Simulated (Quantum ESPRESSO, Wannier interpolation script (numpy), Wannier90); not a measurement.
# MnHg: Hall response under strain, part 2 of 2

Aim: follow the Hall conductivities of MnHg as the cell is strained.

Quantum ESPRESSO and Wannier90; PBE, plane waves, spinors with spin–orbit coupling; Wannier interpolation.

So far. Step 6 (Sums over the zone): On the meshes from coarse to fine the spin Hall component z:xy at 300 K reads 113, 111 and 110 (hbar/e) S/cm. The last step changes it by under 1 %, so at the Fermi energy the sum has settled for this model. Step 7 (Self-consistent run, Quantum ESPRESSO): The run ends ferromagnetic, in the typed pattern.

**8. Wannier90**

Level of this step: PBE plane-wave DFT on spinors with spin-orbit coupling, PseudoDojo norm-conserving fully relativistic potentials; Wannier functions (Wannier90).

Wannier90 is run for this member, with no localisation steps.

Input file w.win:

```
num_wann = 36
num_bands = 74
exclude_bands = 1-16
dis_win_max = 52.85
dis_froz_max = 19.63
dis_num_iter = 100
dis_conv_tol = 1e-7
dis_mix_ratio = 0.8
num_iter = 0
conv_tol = 1e-6
conv_window = 4
num_print_cycles = 50
guiding_centres = true
spinors = true
spn_formatted = true
write_u_matrices = true
begin projections
f=0.500000,0.500000,0.500000:s;p;d
f=0.000000,0.000000,0.000000:s;p;d
end projections
begin unit_cell_cart
ang
 3.22414926 0.00000000 0.00000000
 0.00000000 3.22414926 0.00000000
 0.00000000 0.00000000 3.44552000
end unit_cell_cart
begin atoms_frac
Mn 0.50000000 0.50000000 0.50000000
Hg 0.00000000 0.00000000 0.00000000
end atoms_frac
mp_grid = 4 4 4
begin kpoints
 0.0000000000 0.0000000000 0.0000000000
 0.0000000000 0.0000000000 0.2500000000
 0.0000000000 0.0000000000 0.5000000000
 ... (the rest of the uniform mesh)
end kpoints
```

Started as:

```sh
$ OMP_NUM_THREADS=1 mpirun -n 4 wannier90.x w > wannier90.out
```

What it wrote:

```text
[excerpt: banners, tables of k-points and intermediate centres left out]
                                    SYSTEM
                                    ------
                              Lattice Vectors (Ang)
                    a_1     3.224149   0.000000   0.000000
                    a_2     0.000000   3.224149   0.000000
                    a_3     0.000000   0.000000   3.445520
                   Unit Cell Volume:      35.81666  (Ang^3)
                        Reciprocal-Space Vectors (Ang^-1)
                    b_1     1.948789   0.000000   0.000000
[...]
 All done: wannier90 exiting
```

Read from the output:

- gauge-invariant spread: 25.37 Å²
- diagonal spread: 2.23e-4 Å²
- off-diagonal spread: 18.67 Å²
- total spread: 44.04 Å²

Interpolated by postw90 (geninterp) along a path through the zone, the model misses the run's bands near the Fermi energy by 13 meV r.m.s. (81 meV at most).

**9. Berry-phase sums**

The same sums are made on Wannier90's model.

Input file berry.in:

```
seed = w
model = wannier90
reduce_mesh = true
fermi_energy = 16.63026
temperature = 300
threads = 4
electrons = 19
moments = 0.000 -0.000 3.905  0.000 -0.000 -0.028
meshes = 28 28 28  64 64 64  96 96 96
outer_window = 6.65 52.85
frozen_window = 6.65 19.63
broadening = 0.2
plane = -0.5 -0.0 -0.5  1 0 0  0 0 1
plane_points = 61
node_window = 0.2
node_mesh = 14
```

Started as:

```sh
$ python berry.py berry.in
```

What it wrote:

```text
Wannier interpolation of Berry-phase quantities

 bands 74, functions 36, k-points 64 (4 4 4), neighbours 6
 states in the outer window: 65 to 73; frozen: 22 to 26
 subspace: Omega_I = 25.3674 A^2 [...]; least singular value of the projections 2.36e-01; [...]; share on the trial orbitals 0.9896
 total spread 44.0355 A^2
   n      centre (A)                     spread (A^2)
   1    1.6121    1.6121    1.7228     1.9513
   2    1.6121    1.6121    1.7228     1.9401
   3    1.6121    1.6121    1.7228     1.8951
   4    1.6121    1.6121    1.7228     2.0336
   5    1.6121    1.6121    1.7228     1.8585
   6    1.6121    1.6121    1.7228     1.9721
[...]
sums are averaged over 16 operations of the point group (8 with time reversal)
 Fermi level of the model for 19 electrons at 300 K: 16.6448 eV (+14 meV from the typed one)
 model ready after 10 s

 anomalous Hall conductivity at the Fermi level (S/cm)
   mesh            T = 0: yz          zx          xy    |  T: yz          zx          xy       seconds   points summed
   28   28   28          0.0         0.0        62.9  |         0.0         0.0        13.2      14.8     21952
   64   64   64          0.0         0.0        30.3  |         0.0         0.0        14.8      16.7     25920
   96   96   96          0.0         0.0        22.4  |         0.0         0.0        14.8      49.1     75712
 mesh 28 28 28: spin Hall z:xy x:yz y:zx     135.4      -1.5      32.8; orbital     542.8     827.4     870.9; Nernst   0.000   0.000  -0.518
 mesh 64 64 64: spin Hall z:xy x:yz y:zx     139.3     -12.7      36.2; orbital     550.9     830.4     869.9; Nernst   0.000   0.000  -0.145
 mesh 96 96 96: spin Hall z:xy x:yz y:zx     135.4     -11.7      36.6; orbital     551.1     829.4     868.9; Nernst   0.000   0.000  -0.403
 largest part removed by the averaging on the shifted mesh 28 28 28 (noise of model and mesh): ahc 5, shc 27, ohc 15

 at the Fermi level, T = 300 K: states below 19.000, density of states 1.354 /eV a cell
 anomalous Nernst conductivity yz zx xy (A/(m K)):     0.000     0.000    -0.403
 plasma energies xx yy zz (eV):    5.845    5.845    5.859
 spin moment of the model (muB):    0.000    0.000    3.968
 orbital moment about the atoms (muB):   0.0000   0.0000   0.0233
 spin Hall conductivity ((hbar/e) S/cm); rows current, columns field
   x         0.0        0.0        0.0
             0.0        0.0      -11.7
             0.0      -36.6        0.0
   y         0.0        0.0       11.7
             0.0        0.0        0.0
            36.6        0.0        0.0
   z         0.0      135.4        0.0
          -135.4        0.0        0.0
             0.0        0.0        0.0
 orbital (atom-centred) Hall conductivity ((hbar/e) S/cm); rows current, columns field
   x         0.0        0.0        0.0
             0.0        0.0      829.4
             0.0     -868.9        0.0
   y         0.0        0.0     -829.4
             0.0        0.0        0.0
           868.9        0.0        0.0
   z         0.0      551.1        0.0
          -551.1        0.0        0.0
             0.0        0.0        0.0
[...]
curvature map on 61 x 61 points: largest |Omega| x y z (A^2)       46.8        0.0       25.5

 touching points of neighbouring bands within 0.2 eV: 12 found (3 s; the search isn't exhaustive)
    k (fractional)              lower band  E-EF (eV)  Chern number
   0.0000  -0.5000  -0.1187       20       0.107 line or unresolved
  -0.5000   0.0000  -0.1187       20       0.107 line or unresolved
   0.3700   0.2953   0.0000       19      -0.144 line or unresolved
   0.2953   0.3700   0.0000       19      -0.144 line or unresolved
  -0.3005   0.3729   0.0000       19      -0.173 line or unresolved
   0.3729  -0.3005   0.0000       19      -0.173 line or unresolved
   0.0000   0.0000   0.2288       19       0.127       +1
   0.0467   0.2884   0.0000       19       0.189 line or unresolved
   0.2884   0.0467   0.0000       19       0.189 line or unresolved
   0.0000   0.0000  -0.2288       19       0.127       -1
   0.2705  -0.3561   0.0000       19      -0.014 line or unresolved
  -0.3561   0.2705   0.0000       19      -0.014 line or unresolved

 done after 98 s
```

Wall time 98 s (4 threads); peak memory 0.36 GiB; 6.1 min of CPU time.

The model follows the run's bands within 1.5 eV of the Fermi energy to 13 meV r.m.s. and 81 meV at worst, inside the 50 and 400 meV that were set as limits.

On the meshes from coarse to fine the Hall conductivity along the spin axis at 300 K reads 13, 15 and 15 S/cm. The value is small.

On the meshes from coarse to fine the spin Hall component z:xy at 300 K reads 135, 139 and 135 (hbar/e) S/cm. The last step changes it by about 3 %, so at the Fermi energy the sum has settled for this model.

**10. The other members**

The remaining members follow the same steps, on meshes that follow the cell. Their meshes and the values on the three meshes of the zone sum are listed; a run whose values don't stand shows the reason.

```tsv
run	SCF mesh	Wannier mesh	finest sum	net moment (μB)	Hall value where the run is magnetic, else spin Hall, on the three meshes
axial strain +0.080	7×7×6	4×4×4	96×96×96	3.90	-59, -49, -32
axial strain -0.040	6×6×7	4×4×4	96×96×96	4.02	-79, -80, -79
axial strain +0.020	7×7×6	4×4×4	96×96×96	3.95	2, 10, 15
```

**11. The runs together**

```tsv
run	Hall conductivity along the spin axis (S/cm)	spin Hall conductivity ((hbar/e) S/cm)	miss along the path near the Fermi energy, r.m.s. (eV)	core-minutes
unstrained	17	110	0.0107	19
axial strain +0.040	15	135	0.0134	19
axial strain +0.080	-32	119	0.0121	19
axial strain -0.040	-79	64	0.0125	19
axial strain +0.020	15	128	0.0114	19
```

The runs together. The anomalous Hall conductivity by shift of the Fermi energy, zero at the neutral filling:

```tsv
shift of the Fermi energy (eV)	unstrained (S/cm)	axial strain +0.040 (S/cm)	axial strain +0.080 (S/cm)	axial strain -0.040 (S/cm)	axial strain +0.020 (S/cm)
-1.50	-149	-102	-56.3	-183	-141
-1.35	-207	-200	-95.8	-204	-226
-1.20	-240	-206	-121	-248	-227
-1.05	-238	-209	-173	-222	-247
-0.90	-354	-414	-290	-286	-396
-0.75	-412	-480	-465	-306	-450
-0.60	-278	-334	-430	-209	-299
-0.45	-256	-312	-374	-199	-278
-0.30	-154	-202	-284	-140	-172
-0.15	-48.6	-82.4	-133	-87.9	-62.4
0.00	17.2	14.8	-32.1	-79.5	15.4
0.15	68.2	21.6	-18.2	48.2	37.8
0.30	-74.5	-132	-49.4	-239	-149
0.45	-229	-136	-85.6	-359	-178
0.60	-393	-146	-116	-380	-166
0.75	34.2	37.4	-145	-422	287
0.90	367	242	185	217	263
1.05	102	72.3	79.7	226	56.5
1.20	-47.2	-35	98.5	132	-81.4
1.35	-52.1	-134	-125	-106	-74.3
1.50	284	-51.3	123	518	200
```

**12. Summary of results**

| Property | Result |
| --- | --- |
| Hall conductivity along the spin axis, unstrained | 17 S/cm |
| Hall conductivity along the spin axis, axial strain +0.040 | 15 S/cm |
| Hall conductivity along the spin axis, axial strain +0.080 | -32 S/cm, in doubt |
| Hall conductivity along the spin axis, axial strain -0.040 | -79 S/cm |
| Hall conductivity along the spin axis, axial strain +0.020 | 15 S/cm |

What this shows: The Hall conductivity along the spin axis changes sign within the series. Atoms moved with the cell and were not relaxed. In doubt for axial strain +0.080: the Hall value (not converged in the mesh). The net moments of the self-consistent runs, an atom, are 1.99 μB (unstrained), 1.97 μB (axial strain +0.040), 1.95 μB (axial strain +0.080), 2.01 μB (axial strain -0.040) and 1.98 μB (axial strain +0.020). The last mesh step of the sums reaches 17 S/cm, and differences under that aren't resolved. The core-minutes count the non-self-consistent and interface steps too, which are shown for the first run alone, but not the run along the path. Axial strain changes the main axis by the stated share at fixed volume. Only the intrinsic part is computed; wherever there are carriers, scattering adds side-jump and skew parts of either sign. The typed magnetic state was kept; it was not shown to be the lowest, and a real sample may order otherwise.

[Logs and program files are shortened in this print: banners, set-up blocks, solver, clock and traceback lines can be left out without a mark of their own.]

[Logs are printed without paths, hosts, clocks, repeated set-up lines and the standing remarks that a program may print on its own settings, such as how far it seeks lower states.]

[Hosts, paths, dates, database ids (printed as entryN), source tags and the programs' standing remarks are cut or masked in the printed files.]

[Where a cell is said to come from a database of computed structures, the database is the Materials Project.]

[Lattice constants of own cells that a recipe calls measured were typed without a cited source.]

[This study's Quantum ESPRESSO runs used version 7.5.]
